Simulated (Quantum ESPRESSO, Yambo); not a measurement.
Planning a run of Yambo 5.3.0 on MgO (Periclase). The input:

```
HF_and_locXC
gw0
dyson
ppa
em1d
rim_cut
RandQpts= 1000000
RandGvec= 1 RL
EXXRLvcs= 76 Ry
VXCRLvcs= 304 Ry
Chimod= "HARTREE"
% BndsRnXp
 1 | 86 |
%
NGsBlkXp= 15.5 Ry
% LongDrXp
 1 | 1 | 1 |
%
% GbndRnge
 1 | 86 |
%
DysSolver= "n"
ExtendOut
PPAPntXp= 27.21138 eV
% QPkrange
 1 | 8 | 6 | 12 |
%
GfnQPdb= "E < ./gw2/ndb.QP"
```

The database entry behind the starting cell differs from later determinations by our own check (about 0.1 % long), so it need not match the best structure at ambient conditions.

```sh
OMP_NUM_THREADS=1 mpirun -n 4 yambo -F gw3.in -J gw3,gw1_W -C gw3 > gw3.log
```

The stored states that it reads are on a 4×4×4 mesh. Symmetry: Fm-3m, No. 225, cubic system. The conventional cell has a = 4.217 Å, b = 4.217 Å, c = 4.217 Å, α = 90.00°, β = 90.00°, γ = 90.00°. Nearest to Mg lie 6 O at 2.11 Å. O has 6 Mg at 2.11 Å nearest. Farther neighbours and most contacts between anions are not listed.

Estimate wall time and host memory on 4 MPI ranks of Arm Neoverse V1, shared host.

It took 89 s; on shared hardware allow 44 s to 3 min. Peak host memory was 1.2 GiB.

The screening grows as filled bands × empty bands × pairs of k points, times the square of the screening basis for the matrix.

[Paths, hosts, dates, memory and timing lines, banners, echoed tables and standing remarks are left out of the program output.]

[Logs are printed without paths, hosts, clocks, repeated set-up lines and the standing remarks that a program may print on its own settings, such as how far it seeks lower states.]

[Runs of the session that timed out or met a known fault of the program may be left out.]

[Hosts, paths, dates, database ids (printed as entryN), source tags and the programs' standing remarks are cut or masked in the printed files.]

[This study's Quantum ESPRESSO runs used version 7.5.]
